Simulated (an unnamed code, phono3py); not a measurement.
# Scattering channels in CeO2 (Fm-3m), one at a time, part 2 of 5

Aim: with force constants in hand, see how mesh, solver, isotopes and boundaries change the conductivity of CeO2.

Experimental results on record:
- thermal conductivity 10.8 W/m/K near room temperature (given in “Predicting the lattice thermal conductivity of solids by solving the Boltzmann transport equation: AFLOW - AAPL an automated, accurate and efficient framework”, 2017, arXiv:1611.05481)

phono3py 4.10.0; DFT PBEsol, scalar-relativistic, plane waves, PAW; phono3py on the unnamed code's force constants.

So far, κ at 300 K (W/m/K): step 2 (relaxation-time solution) 15.8; step 4 (isotopes none) 15.8; step 5 (q-mesh of the transport sums 5×5×5) 11.4.

## Step 6: Another q-mesh, third order supercell 3×3×3, supercell 6×6×6 (run 2)

The q-mesh of the transport sums changes, with the same scattering terms.

phono3py.yaml reads:

```yaml
phono3py:
  version: "4.10.0"
  frequency_unit_conversion_factor: 15.633302
  symmetry_tolerance: 1.00000e-05

physical_unit:
  atomic_mass: "AMU"
  length: "angstrom"

space_group:
  type: "Fm-3m"
  number: 225
  Hall_symbol: "-F 4 2 3"

primitive_matrix:
- [  1.000000000000000,  0.000000000000000,  0.000000000000000 ]
- [  0.000000000000000,  1.000000000000000,  0.000000000000000 ]
- [  0.000000000000000,  0.000000000000000,  1.000000000000000 ]

supercell_matrix:
- [   3,   0,   0 ]
- [   0,   3,   0 ]
- [   0,   0,   3 ]

# [primitive_cell block left out]
unit_cell:
  lattice:
  - [     0.000000000000000,     2.699017336500000,     2.699017336500000 ] # a
  - [     2.699017336500000,     0.000000000000000,     2.699017336500000 ] # b
  - [     2.699017336500000,     2.699017336500000,     0.000000000000000 ] # c
  points:
  - symbol: Ce # 1
    coordinates: [  0.000000000000000,  0.000000000000000,  0.000000000000000 ]
    mass: 140.116000
    reduced_to: 1
  - symbol: O # 2
    coordinates: [  0.250000000000000,  0.250000000000000,  0.250000000000000 ]
    mass: 15.999000
    reduced_to: 2
  - symbol: O # 3
    coordinates: [  0.750000000000000,  0.750000000000000,  0.750000000000000 ]
    mass: 15.999000
    reduced_to: 3

# [supercell block left out]
phonon_supercell_matrix:
- [   6,   0,   0 ]
- [   0,   6,   0 ]
- [   0,   0,   6 ]

# [phonon_primitive_cell block left out]
# [phonon_supercell block left out]
nac:
  born_effective_charge:
  - # 1 (Ce)
    - [  5.766120344820977,  0.000000000000000,  0.000000000000000 ]
    - [  0.000000000000000,  5.766120344820977,  0.000000000000000 ]
    - [  0.000000000000000,  0.000000000000000,  5.766120344820977 ]
  - # 2 (O)
    - [ -2.883060172410489,  0.000000000000000,  0.000000000000000 ]
    - [  0.000000000000000, -2.883060172410489,  0.000000000000000 ]
    - [  0.000000000000000,  0.000000000000000, -2.883060172410489 ]
  - # 3 (O)
    - [ -2.883060172410489,  0.000000000000000,  0.000000000000000 ]
    - [  0.000000000000000, -2.883060172410489,  0.000000000000000 ]
    - [  0.000000000000000,  0.000000000000000, -2.883060172410489 ]
  dielectric_constant:
    - [  7.752412406633423,  0.000000000000000,  0.000000000000000 ]
    - [  0.000000000000000,  7.752412406633423,  0.000000000000000 ]
    - [  0.000000000000000,  0.000000000000000,  7.752412406633423 ]
  unit_conversion_factor: 14.399645
```

Command:

```console
phono3py phono3py.yaml --mesh 7 7 7 --br --isotope --ts 100 300 600
```

Log:

```text
[banner, memory and clock lines left out]
Rust backend (phonors) using rayon (16 threads).
Running in phono3py.load mode.
Spglib version 2.8.0
----------------------------- General settings -----------------------------
Run mode: conductivity-RTA
HDF5 data compression filter: gzip
Crystal structure was read from "phono3py.yaml".
Supercell (dim): [3 3 3]
Phonon supercell (dim-fc2): [6 6 6]
Primitive matrix:
  [1. 0. 0.]
  [0. 1. 0.]
  [0. 0. 1.]
Spacegroup: Fm-3m (225)
Use -v option to watch primitive cell, unit cell, and supercell structures.
[...]
13.753   (   6.896    7.336   -0.000)   10.068
  16.636   (   6.385   -4.527    0.000)    7.827
=================== End of collection of collisions ===================
----------- Thermal conductivity (W/m-k) with tetrahedron method -----------
#  T(K)        xx         yy         zz         yz         xz         xy
  100.0      51.338     51.338     51.338     -0.000      0.000      0.000
  300.0      13.397     13.397     13.397     -0.000      0.000      0.000
  600.0       6.620      6.620      6.620     -0.000      0.000      0.000

Thermal conductivity related properties were written into
"kappa-m777.hdf5".
Summary of calculation was written in "phono3py.yaml".
```

Run time: 7.7 s. Hardware: 16 threads of Arm Neoverse N1, shared host; peak memory 0.49 GiB.

W/m/K. Kappa, by row:

| T (K) | xx | yy | zz | yz | xz | xy |
| --- | --- | --- | --- | --- | --- | --- |
| 100 | 51.34 | 51.34 | 51.34 | 0 | 0 | 0 |
| 300 | 13.4 | 13.4 | 13.4 | 0 | 0 | 0 |
| 600 | 6.62 | 6.62 | 6.62 | 0 | 0 | 0 |

This mesh is too coarse for the transport sums: κ at 300 K comes out at 13.4 against 15.8 W/(m K) in the base run.

## Step 7: Another q-mesh, third order supercell 3×3×3, supercell 6×6×6 (run 3)

The q-mesh of the transport sums changes, with the same scattering terms.

phono3py.yaml is that of step 6.

Command:

```console
phono3py phono3py.yaml --mesh 11 11 11 --br --isotope --ts 100 300 600
```

Log:

```text
[banner, memory and clock lines left out]
Rust backend (phonors) using rayon (16 threads).
Running in phono3py.load mode.
Spglib version 2.8.0
----------------------------- General settings -----------------------------
Run mode: conductivity-RTA
HDF5 data compression filter: gzip
Crystal structure was read from "phono3py.yaml".
Supercell (dim): [3 3 3]
Phonon supercell (dim-fc2): [6 6 6]
Primitive matrix:
  [1. 0. 0.]
  [0. 1. 0.]
  [0. 0. 1.]
Spacegroup: Fm-3m (225)
Use -v option to watch primitive cell, unit cell, and supercell structures.
[...]
13.837   (   4.372    4.576   -0.000)    6.329
  16.670   (   4.321   -2.843    0.000)    5.172
=================== End of collection of collisions ===================
----------- Thermal conductivity (W/m-k) with tetrahedron method -----------
#  T(K)        xx         yy         zz         yz         xz         xy
  100.0      58.392     58.392     58.392     -0.000      0.000      0.000
  300.0      14.788     14.788     14.788     -0.000      0.000      0.000
  600.0       7.287      7.287      7.287     -0.000      0.000      0.000

Thermal conductivity related properties were written into
"kappa-m111111.hdf5".
Summary of calculation was written in "phono3py.yaml".
```

It took 11 s on 16 threads; peak memory 0.49 GiB; 63 s of CPU time.

W/m/K. Kappa, by row:

| T (K) | xx | yy | zz | yz | xz | xy |
| --- | --- | --- | --- | --- | --- | --- |
| 100 | 58.39 | 58.39 | 58.39 | 0 | 0 | 0 |
| 300 | 14.79 | 14.79 | 14.79 | 0 | 0 | 0 |
| 600 | 7.287 | 7.287 | 7.287 | 0 | 0 | 0 |

κ at 300 K goes from 15.8 in the base run to 14.8 W/(m K).

## Step 8: Another q-mesh, third order supercell 3×3×3, supercell 6×6×6 (run 4)

The q-mesh of the transport sums changes, with the same scattering terms.

phono3py.yaml is that of step 7.

Command:

```console
phono3py phono3py.yaml --mesh 13 13 13 --br --isotope --ts 100 300 600
```

Log:

```text
[banner, memory and clock lines left out]
Rust backend (phonors) using rayon (16 threads).
Running in phono3py.load mode.
Spglib version 2.8.0
----------------------------- General settings -----------------------------
Run mode: conductivity-RTA
HDF5 data compression filter: gzip
Crystal structure was read from "phono3py.yaml".
Supercell (dim): [3 3 3]
Phonon supercell (dim-fc2): [6 6 6]
Primitive matrix:
  [1. 0. 0.]
  [0. 1. 0.]
  [0. 0. 1.]
Spacegroup: Fm-3m (225)
Use -v option to watch primitive cell, unit cell, and supercell structures.
[...]
13.858   (  -0.000    3.018    2.861)    4.158
  16.676   (   0.000   -2.238    3.863)    4.464
=================== End of collection of collisions ===================
----------- Thermal conductivity (W/m-k) with tetrahedron method -----------
#  T(K)        xx         yy         zz         yz         xz         xy
  100.0      59.064     59.064     59.064     -0.000      0.000      0.000
  300.0      15.016     15.016     15.016     -0.000      0.000      0.000
  600.0       7.406      7.406      7.406     -0.000      0.000      0.000

Thermal conductivity related properties were written into
"kappa-m131313.hdf5".
Summary of calculation was written in "phono3py.yaml".
```

The job ended after 17 s (16 threads; peak memory 0.49 GiB; 2.4 min of CPU time).

κ at 300 K goes from 15.8 in the base run to 15.0 W/(m K).

## Step 9: Another q-mesh, third order supercell 3×3×3, supercell 6×6×6 (run 5)

The q-mesh of the transport sums changes, with the same scattering terms.

phono3py.yaml is that of step 8.

Command:

```console
phono3py phono3py.yaml --mesh 23 23 23 --br --isotope --ts 100 300 600
```

Log:

```text
[banner, memory and clock lines left out]
Rust backend (phonors) using rayon (16 threads).
Running in phono3py.load mode.
Spglib version 2.8.0
----------------------------- General settings -----------------------------
Run mode: conductivity-RTA
HDF5 data compression filter: gzip
Crystal structure was read from "phono3py.yaml".
Supercell (dim): [3 3 3]
Phonon supercell (dim-fc2): [6 6 6]
Primitive matrix:
  [1. 0. 0.]
  [0. 1. 0.]
  [0. 0. 1.]
Spacegroup: Fm-3m (225)
Use -v option to watch primitive cell, unit cell, and supercell structures.
[...]
13.879   (   2.000    2.087   -0.000)    2.891
  16.690   (   2.148   -1.330    0.000)    2.527
=================== End of collection of collisions ===================
----------- Thermal conductivity (W/m-k) with tetrahedron method -----------
#  T(K)        xx         yy         zz         yz         xz         xy
  100.0      64.915     64.915     64.915     -0.000      0.000      0.000
  300.0      16.109     16.109     16.109     -0.000      0.000      0.000
  600.0       7.924      7.924      7.924     -0.000      0.000      0.000

Thermal conductivity related properties were written into
"kappa-m232323.hdf5".
Summary of calculation was written in "phono3py.yaml".
```

It took 4.4 min on 16 threads; peak memory 0.49 GiB; 66 min of CPU time.

W/m/K. Kappa, by row:

| T (K) | xx | yy | zz | yz | xz | xy |
| --- | --- | --- | --- | --- | --- | --- |
| 100 | 64.91 | 64.91 | 64.91 | 0 | 0 | 0 |
| 300 | 16.11 | 16.11 | 16.11 | 0 | 0 | 0 |
| 600 | 7.924 | 7.924 | 7.924 | 0 | 0 | 0 |

κ at 300 K goes from 15.8 in the base run to 16.1 W/(m K).

## Step 10: Another q-mesh, third order supercell 3×3×3, supercell 6×6×6 (run 6)

The q-mesh of the transport sums changes, with the same scattering terms.

phono3py.yaml is that of step 9.

Command:

```console
phono3py phono3py.yaml --mesh 29 29 29 --br --isotope --ts 100 300 600
```

Log:

```text
[banner, memory and clock lines left out]
Rust backend (phonors) using rayon (16 threads).
Running in phono3py.load mode.
Spglib version 2.8.0
----------------------------- General settings -----------------------------
Run mode: conductivity-RTA
HDF5 data compression filter: gzip
Crystal structure was read from "phono3py.yaml".
Supercell (dim): [3 3 3]
Phonon supercell (dim-fc2): [6 6 6]
Primitive matrix:
  [1. 0. 0.]
  [0. 1. 0.]
  [0. 0. 1.]
Spacegroup: Fm-3m (225)
Use -v option to watch primitive cell, unit cell, and supercell structures.
[...]
13.884   (  -0.000    1.470    1.402)    2.031
  16.692   (   0.000   -1.017    1.746)    2.021
=================== End of collection of collisions ===================
----------- Thermal conductivity (W/m-k) with tetrahedron method -----------
#  T(K)        xx         yy         zz         yz         xz         xy
  100.0      66.549     66.549     66.549     -0.000      0.000      0.000
  300.0      16.423     16.423     16.423     -0.000      0.000      0.000
  600.0       8.075      8.075      8.075     -0.000      0.000      0.000

Thermal conductivity related properties were written into
"kappa-m292929.hdf5".
Summary of calculation was written in "phono3py.yaml".
```

The job ended after 16 min (16 threads; peak memory 0.49 GiB).

W/m/K. Kappa, by row:

| T (K) | xx | yy | zz | yz | xz | xy |
| --- | --- | --- | --- | --- | --- | --- |
| 100 | 66.55 | 66.55 | 66.55 | 0 | 0 | 0 |
| 300 | 16.42 | 16.42 | 16.42 | 0 | 0 | 0 |
| 600 | 8.075 | 8.075 | 8.075 | 0 | 0 | 0 |

κ at 300 K goes from 15.8 in the base run to 16.4 W/(m K).

## Step 11: Mesh convergence

This step: DFT PBEsol, scalar-relativistic, plane waves, PAW (phono3py 4.10.0).

Series, by row:

| mesh points along each axis | kappa at 100 K (W/m/K) | kappa at 300 K (W/m/K) | kappa at 600 K (W/m/K) | seconds |
| --- | --- | --- | --- | --- |
| 5 | 39.08 | 11.43 | 5.692 | 7.34 |
| 7 | 51.34 | 13.4 | 6.62 | 7.65 |
| 11 | 58.39 | 14.79 | 7.287 | 11.29 |
| 13 | 59.06 | 15.02 | 7.406 | 16.88 |
| 19 | 63.09 | 15.77 | 7.762 | 85.82 |
| 23 | 64.91 | 16.11 | 7.924 | 262 |
| 29 | 66.55 | 16.42 | 8.075 | 959.6 |

## Step 12: Boundary scattering, third order supercell 3×3×3, supercell 6×6×6

A boundary term v/L is added to each rate, a simple model of grains or a thin sample.

This step: DFT PBEsol, scalar-relativistic, plane waves, PAW; phono3py on the unnamed code's force constants (phono3py 4.10.0).

phono3py.yaml is that of step 10.

Command:

```console
phono3py phono3py.yaml --mesh 19 19 19 --br --isotope --boundary-mfp 1 --ts 100 150 200 300 400 500 600 800
```

Log:

```text
[banner, memory and clock lines left out]
Rust backend (phonors) using rayon (16 threads).
Running in phono3py.load mode.
Spglib version 2.8.0
----------------------------- General settings -----------------------------
Run mode: conductivity-RTA
HDF5 data compression filter: gzip
Crystal structure was read from "phono3py.yaml".
Supercell (dim): [3 3 3]
Phonon supercell (dim-fc2): [6 6 6]
Primitive matrix:
  [1. 0. 0.]
  [0. 1. 0.]
  [0. 0. 1.]
Spacegroup: Fm-3m (225)
Use -v option to watch primitive cell, unit cell, and supercell structures.
NAC parameters were read from "phono3py.yaml".
fc3 was read from "fc3.hdf5".
fc2 was read from "fc2.hdf5".
----------------------------- Force constants ------------------------------
Max drift of fc3: -0.00000000 (xzx) -0.00000000 (xzx) -0.00000000 (xxz)
Max drift of fc2: -0.00000000 (zz) -0.00000000 (zz)
--------------------------- Calculation settings ---------------------------
Non-analytical term correction (NAC): True
NAC unit conversion factor:  14.39964
BZ integration: Tetrahedron-method
Temperature:  100.0  150.0  200.0  300.0  400.0 ... 800.0
Cutoff frequency: 0.01
Mesh sampling: [ 19 19 19 ]
Generating grid system ... [ 19 19 19 ]
fc3-r2q-transformation over three atoms: True
--------------------------- Phonon calculations ----------------------------
  PRB 50, 13035(R) (1994), PRB 55, 10355 (1997)
  G-cutoff distance: 1.22, Number of G-points: 307, Lambda: 0.35
Running harmonic phonon calculations...
-------------------- Lattice thermal conductivity (RTA) --------------------
Running heat capacity calculations...
Running velocity calculations...
Running isotope scattering calculations with tetrahedron method...
======================= Grid point 0 (1/220) =======================
q-point: ( 0.00  0.00  0.00)
Boundary mean free path (micrometer): 1.00000
Mass variance parameters: 2.25e-05 3.36e-05 3.36e-05
Number of triplets: 220
Frequency     group velocity (x, y, z)     |gv|
  -0.000   (   0.000    0.000    0.000)    0.000
  -0.000   (   0.000    0.000    0.000)    0.000
  -0.000   (   0.000    0.000    0.000)    0.000
   8.300   (   0.000    0.000    0.000)    0.000
   8.300   (   0.000    0.000    0.000)    0.000
   8.300   (   0.000    0.000    0.000)    0.000
  13.025   (   0.000    0.000    0.000)    0.000
  13.025   (   0.000    0.000    0.000)    0.000
  13.025   (   0.000    0.000    0.000)    0.000
======================= Grid point 1 (2/220) =======================
q-point: ( 0.05  0.00  0.00)
Boundary mean free path (micrometer): 1.00000
Mass variance parameters: 2.25e-05 3.36e-05 3.36e-05
Number of triplets: 670
Frequency     group velocity (x, y, z)     |gv|
   0.631   ( -21.301   21.301   21.301)   36.894
   0.631   ( -21.301   21.301   21.301)   36.894
   1.029   ( -34.887   34.887   34.887)   60.425
   8.323   (  -1.586    1.586    1.586)    2.747
   8.323   (  -1.586    1.586    1.586)    2.747
  12.994   (   2.099   -2.099   -2.099)    3.636
  12.994   (   2.099   -2.099   -2.099)    3.636
[...]
[217 grid points left out]
======================= Grid point 1647 (220/220) =======================
q-point: (-0.26  0.47  0.21)
Boundary mean free path (micrometer): 1.00000
Mass variance parameters: 2.25e-05 3.36e-05 3.36e-05
Number of triplets: 1810
Frequency     group velocity (x, y, z)     |gv|
[...]
5.754   (  -0.566   27.976   -0.000)   27.982
   5.942   (  12.754  -20.311    0.000)   23.983
   6.081   (  -5.740    3.733   -0.000)    6.847
   6.417   ( -21.008  -10.597   -0.000)   23.529
  10.570   (   1.093   48.193   -0.000)   48.205
  11.043   (  -2.562  -45.143    0.000)   45.216
  13.873   (   2.447    2.554   -0.000)    3.538
  16.687   (   2.585   -1.617    0.000)    3.049
=================== End of collection of collisions ===================
----------- Thermal conductivity (W/m-k) with tetrahedron method -----------
#  T(K)        xx         yy         zz         yz         xz         xy
  100.0      46.033     46.033     46.033     -0.000      0.000      0.000
  150.0      29.961     29.961     29.961     -0.000      0.000      0.000
  200.0      22.353     22.353     22.353     -0.000      0.000      0.000
  300.0      14.956     14.956     14.956     -0.000      0.000      0.000
  400.0      11.276     11.276     11.276     -0.000      0.000      0.000
  500.0       9.059      9.059      9.059     -0.000      0.000      0.000
  600.0       7.573      7.573      7.573     -0.000      0.000      0.000
  800.0       5.705      5.705      5.705     -0.000      0.000      0.000

Thermal conductivity related properties were written into
"kappa-m191919.hdf5".
Summary of calculation was written in "phono3py.yaml".
```

Run time: 86 s. Hardware: 16 threads; peak memory 0.49 GiB; 20 min of CPU time.

Numbers from this step:

| Quantity | Value |
| --- | --- |
| κ at 300 K | 14.96 W/m/K |
| κ xx, yy, zz at 300 K | 14.96, 14.96, 14.96 W/m/K |

W/m/K. Kappa, by row:

| T (K) | xx | yy | zz | yz | xz | xy |
| --- | --- | --- | --- | --- | --- | --- |
| 100 | 46.03 | 46.03 | 46.03 | 0 | 0 | 0 |
| 150 | 29.96 | 29.96 | 29.96 | 0 | 0 | 0 |
| 200 | 22.35 | 22.35 | 22.35 | 0 | 0 | 0 |
| 300 | 14.96 | 14.96 | 14.96 | 0 | 0 | 0 |
| 400 | 11.28 | 11.28 | 11.28 | 0 | 0 | 0 |
| 500 | 9.059 | 9.059 | 9.059 | 0 | 0 | 0 |
| 600 | 7.573 | 7.573 | 7.573 | 0 | 0 | 0 |
| 800 | 5.705 | 5.705 | 5.705 | 0 | 0 | 0 |

κ at 300 K goes from 15.8 in the base run to 15.0 W/(m K).

## Step 13: Boundary scattering, third order supercell 3×3×3, supercell 6×6×6 (run 2)

A boundary term v/L is added to each rate, a simple model of grains or a thin sample.

phono3py.yaml is that of step 12.

Command:

```console
phono3py phono3py.yaml --mesh 19 19 19 --br --isotope --boundary-mfp 10 --ts 100 150 200 300 400 500 600 800
```

Log:

```text
[banner, memory and clock lines left out]
Rust backend (phonors) using rayon (16 threads).
Running in phono3py.load mode.
Spglib version 2.8.0
----------------------------- General settings -----------------------------
Run mode: conductivity-RTA
HDF5 data compression filter: gzip
Crystal structure was read from "phono3py.yaml".
Supercell (dim): [3 3 3]
Phonon supercell (dim-fc2): [6 6 6]
Primitive matrix:
  [1. 0. 0.]
  [0. 1. 0.]
  [0. 0. 1.]
Spacegroup: Fm-3m (225)
Use -v option to watch primitive cell, unit cell, and supercell structures.
[...]
----------- Thermal conductivity (W/m-k) with tetrahedron method -----------
#  T(K)        xx         yy         zz         yz         xz         xy
  100.0      59.686     59.686     59.686     -0.000      0.000      0.000
  150.0      33.946     33.946     33.946     -0.000      0.000      0.000
  200.0      24.208     24.208     24.208     -0.000      0.000      0.000
[...]
600.0       7.742      7.742      7.742     -0.000      0.000      0.000
  800.0       5.800      5.800      5.800     -0.000      0.000      0.000

Thermal conductivity related properties were written into
"kappa-m191919.hdf5".
Summary of calculation was written in "phono3py.yaml".
```

Wall time 86 s (16 threads); peak memory 0.49 GiB; 20 min of CPU time.

This step gave:

```yaml
kappa_at_300_k: 15.67 W/m/K
kappa_xx_yy_zz_at_300_k: 15.67, 15.67, 15.67 W/m/K
```

κ at 300 K goes from 15.8 in the base run to 15.7 W/(m K).

(Continued in part 3 of 5.)

[Logs are printed without paths, hosts, clocks, repeated set-up lines and the standing remarks that a program may print on its own settings, such as how far it seeks lower states.]

[Hosts, paths, dates, database ids (printed as entryN), source tags and the programs' standing remarks are cut or masked in the printed files.]

[A step with changed settings may run another functional than the one named; its input shows which.]

[Pressures of single members of a volume series are the stress at the run's cutoff; with an incomplete basis they can lie off −dE/dV of the same runs, and they are not shown converged.]
